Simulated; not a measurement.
# Si3N4 (P6_3/m): Ta_Si, q = −1

How does the lattice of Si3N4 (P6_3/m) respond to Ta_Si at charge −1, and which states lie at the filling edge? The model is a cell of 126 host atoms with 1 Si taken out and 1 Ta put in.

Calculated with an electronic-structure code; plane-wave PAW DFT, PBEsol; relaxation and single points of a defect supercell at fixed charge in a uniform background.

### Step 1. The structure

The cell holds 126 atoms: 53 Si, 72 N and 1 Ta. Its edges and angles: a = 13.206 Å, b = 13.206 Å, c = 8.731 Å, α = 90.0°, β = 90.0°, γ = 120.0°. It derives from Si3N4 (space group P6_3/m). Nearest the centre at fractional (0.353, 0.473, 0.583): Ta44 at 0.00 Å, N62 at 1.73 Å, N113 at 1.74 Å, N71 at 1.74 Å, N67 at 1.74 Å, Si86 at 2.91 Å, Si2 at 2.91 Å, Si56 at 3.00 Å. The cell carries charge −1.

The host's dielectric constants go in as inputs: (4.29, 4.29, 4.37) for the electrons alone, (8.29, 8.29, 8.25) with the ions, from a response run on this crystal (DFPT, PBEsol) at that run's own cell.

The cell's shortest repeat is 8.7 Å.

Spin is on, and the cell's moment is fixed at 2 μB.

### Step 2. Geometry, PBEsol

Each atom starts 0.05 Å or so off its site in a random direction: a symmetric start keeps its symmetry, and would miss off-centre moves and Jahn–Teller distortions. Forces are taken at one point at (¼, ¼, ¼). The cell holds 1 electron more than the neutral one, with a uniform background that keeps it neutral on the whole. The moment is locked at 2 μB to get this spin state; other moments, where tried, are runs of their own.

qm1_M2.relax/input.yaml

```yaml
crystal:
  lattice:
    - [11.43668588, 6.60297367, 0.0]
    - [-11.43668588, 6.60297367, 0.0]
    - [0.0, 0.0, 2.91025578]
  atoms:
    - { symbol: Si, position: [0.01950046, 0.80655545, 0.75] }
    - { symbol: Si, position: [0.3528338, 0.47322211, 0.75] }
    - { symbol: Si, position: [0.68616713, 0.13988878, 0.75] }
    - { symbol: Si, position: [0.21294502, 0.01950046, 0.25] }
    - { symbol: Si, position: [0.54627835, 0.68616713, 0.25] }
    - { symbol: Si, position: [0.87961168, 0.3528338, 0.25] }
    - { symbol: Si, position: [0.13988878, 0.45372165, 0.25] }
    - { symbol: Si, position: [0.47322211, 0.12038832, 0.25] }
    - { symbol: Si, position: [0.80655545, 0.78705498, 0.25] }
    - { symbol: Si, position: [0.19344455, 0.21294502, 0.75] }
    - { symbol: Si, position: [0.52677789, 0.87961168, 0.75] }
    - { symbol: Si, position: [0.86011122, 0.54627835, 0.75] }
    - { symbol: Si, position: [0.12038832, 0.6471662, 0.75] }
    - { symbol: Si, position: [0.45372165, 0.31383287, 0.75] }
    - { symbol: Si, position: [0.78705498, 0.98049954, 0.75] }
    - { symbol: Si, position: [0.31383287, 0.86011122, 0.25] }
    - { symbol: Si, position: [0.6471662, 0.52677789, 0.25] }
    - { symbol: Si, position: [0.98049954, 0.19344455, 0.25] }
    - { symbol: "N", position: [0.0, 0.66666667, 0.75] }
    - { symbol: "N", position: [0.33333333, 0.33333333, 0.75] }
    - { symbol: "N", position: [0.66666667, 0.0, 0.75] }
    - { symbol: "N", position: [0.0, 0.33333333, 0.25] }
    - { symbol: "N", position: [0.33333333, 0.0, 0.25] }
    - { symbol: "N", position: [0.66666667, 0.66666667, 0.25] }
    - { symbol: "N", position: [0.21345843, 0.45653274, 0.75] }
    - { symbol: "N", position: [0.54679176, 0.12319941, 0.75] }
    - { symbol: "N", position: [0.8801251, 0.78986608, 0.75] }
    - { symbol: "N", position: [0.09025902, 0.8801251, 0.25] }
    - { symbol: "N", position: [0.42359235, 0.54679176, 0.25] }
    - { symbol: "N", position: [0.75692569, 0.21345843, 0.25] }
    - { symbol: "N", position: [0.12319941, 0.57640765, 0.25] }
    - { symbol: "N", position: [0.45653274, 0.24307431, 0.25] }
    - { symbol: "N", position: [0.78986608, 0.90974098, 0.25] }
    - { symbol: "N", position: [0.21013392, 0.09025902, 0.75] }
    - { symbol: "N", position: [0.54346726, 0.75692569, 0.75] }
    - { symbol: "N", position: [0.87680059, 0.42359235, 0.75] }
    - { symbol: "N", position: [0.1198749, 0.21013392, 0.25] }
    - { symbol: "N", position: [0.45320824, 0.87680059, 0.25] }
    - { symbol: "N", position: [0.78654157, 0.54346726, 0.25] }
    - { symbol: "N", position: [0.24307431, 0.78654157, 0.75] }
    - { symbol: "N", position: [0.57640765, 0.45320824, 0.75] }
    - { symbol: "N", position: [0.90974098, 0.1198749, 0.75] }
  supercell: [1, 1, 3]
  defects: [{ substitution: { at: 43, symbol: Ta } }]
total_charge: -1
basis:
  ecutwfc: 420
  xc_grid: 2
hamiltonian:
  xc: pbesol
  pseudopotentials: { kind: paw, paw: { folder: soft_1 }, xc_functional: pbe }
kpoints:
  mp_grid: { grid: [1, 1, 1], shift: [0.25, 0.25, 0.25] }
magnetization:
  spin_polarized: true
  initial_magnetization: 2
  spin_locking: { lock_magnetization: hard }
scf:
  occupations: { method: fixed }
  max_iter: 60
output:
  forces: true
  charged_corrections: { epsilon: [4.29, 4.29, 4.37], static_epsilon: [8.29, 8.29, 8.25] }
relax:
  f_tol: 0.02
  max_steps: 80
  random_displacement: { amplitude: 0.05, seed: 4679 }
checkpoint:
  write: "../qm1_M2.relax.run"
  compress: false
  write_wavefunctions: true
  write_every: 100000
```

On the command line:

```
$ dft run input.yaml --threads 4 --pin off --max-ram 15073MiB --backend cpu --events-out ev --progress --plain --runs-dir out
```

Numbers of over 12 decimals in the logs are rounded to 6 here.

The log of the run:

```text
[... repeated set-up lines and file paths are left out, and long positions are rounded to six places ...]
Engine: dft, aarch64-unknown-linux-gnu
Pseudopotentials: kind: paw
Pseudopotential: Si, paw, valence charge 4, recommended cutoff 420 eV (normal), soft_1/Si.paw
Pseudopotential: N, paw, valence charge 5, recommended cutoff 420 eV (normal), soft_1/N.paw
Pseudopotential: Ta, paw, valence charge 13, recommended cutoff 420 eV (normal), soft_1/Ta.paw
Functional definition: PBEsol
  exchange = pbesol_x
  correlation = pbesol_c
Crystal: 126 atoms, lattice volume = 1318.628 Å³
Basis set: ecut = 420 eV, 25805 PW (Γ), exchange–correlation on 180×180×120 points (8 copies of the dense FFT grid, shifted against one another)
Bands: 420, of which v1, the nominal top of the filled ones, is band 293 counted from 1 (292 counted from 0)
Symmetry: 1 space group operations
k-points: 1
Non-local potential: Si, projectors of the file, l = 0: 2, l = 1: 2, l = 2: 1
Non-local potential: N, projectors of the file, l = 0: 2, l = 1: 2, l = 2: 1
Non-local potential: Ta, projectors of the file, l = 0: 3, l = 1: 2, l = 2: 2, l = 3: 1
PAW form: soft (Blöchl's): semilocal exchange-correlation on the pseudo side does not see the compensation charge
PAW frozen core: Si, regenerated for the run's functional, and the local potential with it (the file was generated under x = pbe(κ = 0.804, μ = 0.219515), c = pbe(β = 0.066725))
PAW frozen core: N, regenerated for the run's functional, and the local potential with it (the file was generated under x = pbe(κ = 0.804, μ = 0.219515), c = pbe(β = 0.066725))
PAW frozen core: Ta, regenerated for the run's functional, and the local potential with it (the file was generated under x = pbe(κ = 0.804, μ = 0.219515), c = pbe(β = 0.066725))
PAW one-centre angular grid: Si, 110 points (default); XC on 64 Gauss nodes
PAW one-centre angular grid: N, 110 points (default); XC on 64 Gauss nodes
PAW one-centre angular grid: Ta, 590 points (default); XC on 64 Gauss nodes
Initial density: superposition of atomic densities (chi_scale 0.1, normalization cell, long waves kept (reshape's long-wave potential 0.38 eV rms))
Starting moments: Σ|m| = 2 μB on 126 of 126 sites
Initial wavefunctions: pseudopotential atomic-orbital guess
Functional: x = pbesol(κ = 0.804, μ = 0.123457), c = pbesol(β = 0.046)
SCF iter   1: F=—  HF=-70227.255533 eV  |F-HF|=—  |Δ(HF+E_count)|=         —  Δρ=7.41e-2 (↑7.41e-2 ↓7.32e-2)  dr2=3.22e2  dr2_m=6.11e-1  M=2.000 μB ∫|m|=2.057 μB  β_m=0.30  ethr=3.10e-3  ⟨swp⟩=6.0  Hψ=3318  notcnv=0  defer=248
preconditioner: auto → Resta (q_TF=auto, 2.383 Å⁻¹)  ε∞=3.6  [insulator: Δε(μ)=0.642 eV  Ē_g=15.253 eV  n_scr=282 (ndim 8)  ℏωp=24.6 eV  f_vac=0.011  ε∞_Penn≈3.6]
spin=Collinear: Resta preconditioning applied to the charge; magnetization (m = ρ↑ − ρ↓) channel mixes plain (no charge-response kernel on spin).
SCF iter   2: F=—  HF=-70151.110597 eV  |F-HF|=—  |Δ(HF+E_count)|=    7.61e1  Δρ=3.84e-2 (↑3.84e-2 ↓3.84e-2)  dr2=8.76e1  dr2_m=1.68e-1  M=2.000 μB ∫|m|=2.024 μB  β_m=0.45  ethr=3.10e-3  ⟨swp⟩=4.0  Hψ=1461  notcnv=0  defer=249
SCF iter   3: F=—  HF=-70127.988697 eV  |F-HF|=—  |Δ(HF+E_count)|=    2.31e1  Δρ=1.49e-2 (↑1.49e-2 ↓1.37e-2)  dr2=7.10e0  dr2_m=1.16e-1  M=2.000 μB ∫|m|=2.074 μB  β_m=0.63  ethr=3.10e-3  ⟨swp⟩=4.5  Hψ=1772  notcnv=0  defer=248
SCF iter   4: F=—  HF=-70127.288639 eV  |F-HF|=—  |Δ(HF+E_count)|=   7.00e-1  Δρ=7.18e-3 (↑7.18e-3 ↓6.17e-3)  dr2=2.69e0  dr2_m=3.41e-2  M=2.000 μB ∫|m|=2.091 μB  β_m=0.72  ethr=1.21e-3  ⟨swp⟩=3.5  Hψ=1313  notcnv=0  defer=249
SCF iter   5: F=—  HF=-70127.026793 eV  |F-HF|=—  |Δ(HF+E_count)|=   2.62e-1  Δρ=2.01e-3 (↑2.01e-3 ↓9.90e-4)  dr2=3.91e-1  dr2_m=8.90e-3  M=2.000 μB ∫|m|=2.110 μB  β_m=0.77  ethr=4.58e-4  ⟨swp⟩=3.0  Hψ=742  notcnv=0  defer=250
SCF iter   6: F=—  HF=-70127.009328 eV  |F-HF|=—  |Δ(HF+E_count)|=   1.75e-2  Δρ=7.24e-4 (↑7.24e-4 ↓4.47e-4)  dr2=3.00e-2  dr2_m=9.38e-4  M=2.000 μB ∫|m|=2.119 μB  β_m=0.89  ethr=6.67e-5  ⟨swp⟩=4.0  Hψ=832  notcnv=0  defer=250
SCF iter   7: F=—  HF=-70127.019462 eV  |F-HF|=—  |Δ(HF+E_count)|=   1.01e-2  Δρ=3.40e-4 (↑3.40e-4 ↓2.88e-4)  dr2=7.96e-3  dr2_m=7.07e-5  M=2.000 μB ∫|m|=2.119 μB  β_m=0.82  ethr=5.12e-6  ⟨swp⟩=4.5  Hψ=1196  notcnv=0  defer=250
SCF iter   8: F=—  HF=-70127.019462 eV  |F-HF|=—  |Δ(HF+E_count)|=   1.06e-7  Δρ=1.33e-4 (↑1.33e-4 ↓8.50e-5)  dr2=1.19e-3  dr2_m=2.36e-5  M=2.000 μB ∫|m|=2.120 μB  β_m=0.78  ethr=1.36e-6  ⟨swp⟩=2.0  Hψ=1292  notcnv=0  defer=250
SCF iter   9: F=—  HF=-70127.019749 eV  |F-HF|=—  |Δ(HF+E_count)|=   2.87e-4  Δρ=4.94e-5 (↑4.94e-5 ↓3.12e-5)  dr2=1.35e-4  dr2_m=4.97e-6  M=2.000 μB ∫|m|=2.120 μB  β_m=0.89  ethr=2.03e-7  ⟨swp⟩=2.5  Hψ=1109  notcnv=0  defer=250
SCF iter  10: F=—  HF=-70127.019895 eV  |F-HF|=—  |Δ(HF+E_count)|=   1.46e-4  Δρ=2.07e-5 (↑2.07e-5 ↓1.98e-5)  dr2=2.37e-5  dr2_m=1.61e-7  M=2.000 μB ∫|m|=2.120 μB  β_m=0.82  ethr=2.31e-8  ⟨swp⟩=2.5  Hψ=1184  notcnv=0  defer=250
SCF iter  11: F=-70127.019901 eV  HF=-70127.019902 eV  |F-HF|=1.14e-6  |Δ(HF+E_count)|=   6.67e-6  Δρ=7.74e-6 (↑7.74e-6 ↓7.14e-6)  dr2=3.22e-6  dr2_m=4.22e-8  M=2.000 μB ∫|m|=2.120 μB  ethr=1.71e-9  ⟨swp⟩=4.5  Hψ=2238  notcnv=0
SCF 1 converged in 11 iterations: F = -70127.019901 eV  dr2 = 3.22e-6
  greatest PAW one-centre occupation: 0.999 electrons in one spin orbital (limit 2), on the Ta atom at site 43 (counted from 0), in its partial waves of l = 0
relax step   1: F+E_penalty+E_count = -70127.01990057 eV  Δ(F+E_penalty+E_count) = +0.000e0 eV  max|allowed force component| = 8.144e0 eV/Å  Δτ_max = 0.0000 Å  (11 SCF iters, dr2 threshold 1.00e-5 eV, accepted)
[... the SCF cycles and remarks between the steps are left out from here to the last step ...]
relax step   2: F+E_penalty+E_count = -70132.91359414 eV  Δ(F+E_penalty+E_count) = -5.894e0 eV  max|allowed force component| = 2.720e0 eV/Å  Δτ_max = 0.1546 Å  (7 SCF iters, dr2 threshold 1.00e-4 eV, accepted)
relax step   3: F+E_penalty+E_count = -70135.09201002 eV  Δ(F+E_penalty+E_count) = -2.178e0 eV  max|allowed force component| = 1.581e0 eV/Å  Δτ_max = 0.2000 Å  (6 SCF iters, dr2 threshold 1.00e-4 eV, accepted)
relax step   4: F+E_penalty+E_count = -70135.62398525 eV  Δ(F+E_penalty+E_count) = -5.320e-1 eV  max|allowed force component| = 6.974e-1 eV/Å  Δτ_max = 0.2000 Å  (6 SCF iters, dr2 threshold 1.00e-4 eV, accepted)
relax step   5: F+E_penalty+E_count = -70135.65988167 eV  Δ(F+E_penalty+E_count) = -3.590e-2 eV  max|allowed force component| = 5.733e-1 eV/Å  Δτ_max = 0.0577 Å  (5 SCF iters, dr2 threshold 9.47e-5 eV, accepted)
relax step   6: F+E_penalty+E_count = -70135.70556915 eV  Δ(F+E_penalty+E_count) = -4.569e-2 eV  max|allowed force component| = 1.406e-1 eV/Å  Δτ_max = 0.0530 Å  (5 SCF iters, dr2 threshold 6.40e-5 eV, accepted)
relax step   7: F+E_penalty+E_count = -70135.70722485 eV  Δ(F+E_penalty+E_count) = -1.656e-3 eV  max|allowed force component| = 4.813e-2 eV/Å  Δτ_max = 0.0090 Å  (5 SCF iters, dr2 threshold 1.24e-6 eV, accepted)
relax step   8: F+E_penalty+E_count = -70135.70754415 eV  Δ(F+E_penalty+E_count) = -3.193e-4 eV  max|allowed force component| = 3.539e-2 eV/Å  Δτ_max = 0.0076 Å  (6 SCF iters, accepted)
relax step   9: F+E_penalty+E_count = -70135.70712006 eV  Δ(F+E_penalty+E_count) = +4.241e-4 eV  max|allowed force component| = 3.742e-2 eV/Å  Δτ_max = 0.0111 Å  (6 SCF iters, rejected (line search))
SCF iter   1: F=—  HF=-70135.708593 eV  |F-HF|=—  |Δ(HF+E_count)|=         —  Δρ=1.45e-4 (↑1.45e-4 ↓1.39e-4)  dr2=1.11e-3  dr2_m=9.62e-6  M=2.000 μB ∫|m|=2.109 μB  β_m=0.30  ethr=1.74e-6  ⟨swp⟩=5.0  Hψ=1610  notcnv=0  defer=250
SCF iter   2: F=—  HF=-70135.708372 eV  |F-HF|=—  |Δ(HF+E_count)|=   2.21e-4  Δρ=1.03e-4 (↑1.03e-4 ↓9.86e-5)  dr2=5.48e-4  dr2_m=4.96e-6  M=2.000 μB ∫|m|=2.109 μB  β_m=0.65  ethr=1.90e-7  ⟨swp⟩=1.5  Hψ=857  notcnv=0  defer=249
SCF iter   3: F=—  HF=-70135.708152 eV  |F-HF|=—  |Δ(HF+E_count)|=   2.20e-4  Δρ=1.71e-5 (↑1.71e-5 ↓1.71e-5)  dr2=9.26e-6  dr2_m=4.27e-8  M=2.000 μB ∫|m|=2.109 μB  β_m=0.65  ethr=9.36e-8  ⟨swp⟩=2.0  Hψ=1178  notcnv=0  defer=246
SCF iter   4: F=—  HF=-70135.707696 eV  |F-HF|=—  |Δ(HF+E_count)|=   4.56e-4  Δρ=6.47e-6 (↑6.46e-6 ↓6.47e-6)  dr2=1.51e-6  dr2_m=1.24e-8  M=2.000 μB ∫|m|=2.109 μB  β_m=0.75  ethr=1.58e-9  ⟨swp⟩=2.0  Hψ=1036  notcnv=0  defer=246
SCF iter   5: F=—  HF=-70135.707696 eV  |F-HF|=—  |Δ(HF+E_count)|=   7.66e-8  Δρ=2.62e-6 (↑2.62e-6 ↓2.58e-6)  dr2=3.98e-7  dr2_m=1.74e-9  M=2.000 μB ∫|m|=2.109 μB  β_m=0.73  ethr=2.57e-10  ⟨swp⟩=2.0  Hψ=1050  notcnv=0  defer=246
SCF iter   6: F=-70135.707696 eV  HF=-70135.707696 eV  |F-HF|=7.80e-9  |Δ(HF+E_count)|=   1.80e-8  Δρ=9.10e-7 (↑8.97e-7 ↓9.10e-7)  dr2=4.83e-8  dr2_m=1.23e-10  M=2.000 μB ∫|m|=2.109 μB  ethr=1.71e-11  ⟨swp⟩=2.5  Hψ=2613  notcnv=0
SCF 10 converged in 6 iterations: F = -70135.707696 eV  dr2 = 4.83e-8
relax step  10: F+E_penalty+E_count = -70135.70769609 eV  Δ(F+E_penalty+E_count) = -1.519e-4 eV  max|allowed force component| = 3.517e-3 eV/Å  Δτ_max = 0.0033 Å  (6 SCF iters, accepted)
NSCF: frozen V_eff on 1 k-points
the band table was solved once a step of the walk had ended and its energy, with any forces and stress, was formed, with the checks that follow a solve (4445 applications of the Hamiltonian). They found nothing against the state; [...]
SCF converged after 6 iterations
Stability checked in part: among states of this total moment the steps that led to this state did not find it unstable. No probe was made; neither looks for a lower state of another moment (fixed_total_moment; see scf.lower_state_search)
Magnetization: 2.0000 μB (294.0000 up, 292.0000 down)
Absolute magnetization: 2.1116 μB (∫|ρ↑−ρ↓|, with the PAW one-centre terms)
Spin contamination: 0.0051 ħ² per cell (⟨S²⟩ above its minimum at these occupations)
Per-site moments (μB) at R_I (Å): [(0.000170542, 0.712088), (0.00663304, 0.686110), (7.268336982252062e-5, 0.710302), [... 123 left out ...]
Free energy (F): -70135.707696 eV
Harris-Foulkes:  -70135.707696 eV  (|F-HF|=7.80e-9)
Internal energy: -70135.707696 eV  (E = F + TS)
E sigma→0 (E₀):  -70135.707696 eV
Fermi energy:    11.447919 (↑ 11.447919, ↓ 8.074432) eV
--- Per-component energies (eV) ---
  E_band       = 339.812097
  E_kinetic    = 12336.186234
  E_local      = -19378.127753  (includes V_loc(G=0)·N_el)
  E_nonlocal   = 3650.021586
  E_hartree    = 6886.286167
  E_xc         = -7651.747588
  E_vxc        = -8336.323114  (∫ρ·V_xc dr)
  E_paw        = -43481.782092  (= ΣΔE_a)
  E_vpaw       = -1704.582731  (= ΣTr[D̂ρ^β])
  E_aug_tail   = 0.064739  (compensation charges beyond the density's cutoff)
  E_ewald      = -22500.518534
  E_core_change = 3.909545  (= ΣΔE_core)
  E_smearing   = -0.000000  (= −TS)
  E_closure    = 0.000000  (closes the sum)
  E_deformation_potential = -16.458729  (in the stress; not in F)
  Σ components = -70135.707696   (vs F -70135.707696, Δ=0.00e0)
--- Forces (eV/Å), atoms counted from 1 ---
  atom   1  Si    -0.00027601    -0.00047443     0.00022642
  atom   2  Si     0.00027620    -0.00077812    -0.00111279
  [... 41 atoms left out ...]
  atom  44  Ta    -0.00140995    -0.00057565    -0.00004044
  [... 7 atoms left out ...]
  atom  52  Si     0.00022103     0.00004026     0.00105712
  [... 3 atoms left out ...]
  atom  56  Si     0.00168344    -0.00154998     0.00053130
  [... 5 atoms left out ...]
  atom  62  N      0.00073987    -0.00030669     0.00063268
  [... 4 atoms left out ...]
  atom  67  N      0.00340319     0.00149726    -0.00180381
  [... 3 atoms left out ...]
  atom  71  N     -0.00061060     0.00063923     0.00351742
  [... 14 atoms left out ...]
  atom  86  Si     0.00057490    -0.00096145     0.00052151
  [... 2 atoms left out ...]
  atom  89  Si     0.00077028    -0.00041499     0.00153540
  [... 23 atoms left out ...]
  atom 113  N     -0.00015111     0.00064496    -0.00258173
  [... 13 atoms left out ...]
  max |Σ_I F_I| component: 1.44e-4 eV/Å
--- Charged-cell corrections in eV (Makov–Payne, q = -1.000 e, ε = [8.290, 8.290, 8.250]) ---
  F (periodic)     = -70135.707696  (uncorrected; the corrections below are reported, never added to it)
  E_corr1          = +0.218289  (monopole, q²α_M/2ε̄L, of the cell on which ε is isotropic)
  F Makov-Payne    = -70135.489407  (F + E_corr1; no measured alignment; for a localised charge, not one spread in a band: unchecked)
  no potential alignment in this run, which stands beside a crystal: run the host's input off dft write-host-input, and read the two finished runs by dft place-levels (neither reads a slab, a wire or a sheet, whose cell leaves a vacuum)
--- Band table (eV) ---
  k-point 0 ↑: bands = ["-57.5327", "-24.4928", "-24.3840", "-24.2144", [... 412 left out ...] "17.2598", "17.2849", "17.3142", "17.3444"]
  k-point 0 ↓: bands = ["-57.1019", "-24.0564", "-23.8081", "-23.4339", [... 412 left out ...] "17.2816", "17.3036", "17.3288", "17.3616"]
--- Relaxed structure (10 steps of the walk, 9 accepted, 0 SCFs on fresh bases) ---
  F+E_penalty+E_count = -70135.70769609 eV   max|allowed force component| = 3.517e-3 eV/Å
  atoms:
    - { symbol: Si, position: [0.019298, 0.804827, 0.249196] }
    - { symbol: Si, position: [0.350527, 0.476287, 0.245570] }
    [... 41 atoms left out ...]
    - { symbol: Ta, position: [0.381232, 0.472081, 0.583734] }
    [... 7 atoms left out ...]
    - { symbol: Si, position: [0.185703, 0.200817, 0.583736] }
    [... 3 atoms left out ...]
    - { symbol: Si, position: [0.455010, 0.306062, 0.583684] }
    [... 5 atoms left out ...]
    - { symbol: N, position: [0.327354, 0.304559, 0.583753] }
    [... 4 atoms left out ...]
    - { symbol: N, position: [0.213942, 0.456103, 0.583838] }
    [... 3 atoms left out ...]
    - { symbol: N, position: [0.428224, 0.562601, 0.389727] }
    [... 14 atoms left out ...]
    - { symbol: Si, position: [0.350497, 0.476309, 0.921967] }
    [... 2 atoms left out ...]
    - { symbol: Si, position: [0.551035, 0.691717, 0.752504] }
    [... 23 atoms left out ...]
    - { symbol: N, position: [0.428068, 0.562631, 0.777749] }
    [... 13 atoms left out ...]
```

Elapsed: 9.3 min, on 4 threads of Arm Neoverse V1, shared host; peak memory 5.7 GiB; 36 min of CPU time.

Step by step:

| step | energy less that of the first step (eV) | largest force component (eV/Å) |
| --- | --- | --- |
| 1 | 0.0000 | 8.1442 |
| 2 | -5.8937 | 2.7204 |
| 3 | -8.0721 | 1.5805 |
| 4 | -8.6041 | 0.6974 |
| 5 | -8.6400 | 0.5733 |
| 6 | -8.6857 | 0.1406 |
| 7 | -8.6873 | 0.0481 |
| 8 | -8.6876 | 0.0354 |
| 9 | -8.6872 | 0.0374 |
| 10 | -8.6878 | 0.0035 |

Relaxation step 9 was tried and not accepted.

The atoms that moved most (Å, from the sites as typed, ahead of the random displacement, the mean shift of all atoms taken out):

| atom | dx | dy | dz | length |
| --- | --- | --- | --- | --- |
| Ta44 | 0.334 | 0.176 | 0.000 | 0.378 |
| N62 | 0.257 | -0.233 | 0.000 | 0.347 |
| N113 | -0.134 | 0.131 | 0.239 | 0.303 |
| N71 | -0.132 | 0.131 | -0.239 | 0.303 |
| N76 | 0.021 | -0.174 | 0.000 | 0.175 |
| N83 | -0.164 | -0.053 | -0.001 | 0.172 |
| Si52 | 0.046 | -0.135 | 0.000 | 0.143 |
| N119 | 0.008 | 0.135 | 0.024 | 0.137 |

The largest force component ends at 0.0035 eV/Å, within the tolerance of 0.02 eV/Å. The energy fell by 8.69 eV, counted from the randomly displaced start.

Neighbours of Ta44 at the end:

| atom | distance (Å) |
| --- | --- |
| N62 | 1.956 |
| N71 | 1.985 |
| N113 | 1.985 |
| N67 | 2.112 |
| N83 | 2.545 |
| Si56 | 2.809 |
| Si2 | 2.984 |
| Si86 | 2.985 |
| Si89 | 3.018 |
| Si47 | 3.018 |

[end of part 1 of 2]

[Logs are printed without paths, hosts, clocks, repeated set-up lines and the standing remarks that a program may print on its own settings, such as how far it seeks lower states.]

[Hosts, paths, dates, database ids (printed as entryN), source tags and the programs' standing remarks are cut or masked in the printed files.]

[A defect's name tells the site on which it was built; relaxed atoms can leave that site.]

[For some hosts the program warned that the k-mesh of the response run may be too coarse for force constants and the static dielectric constant; such warnings are not shown here.]
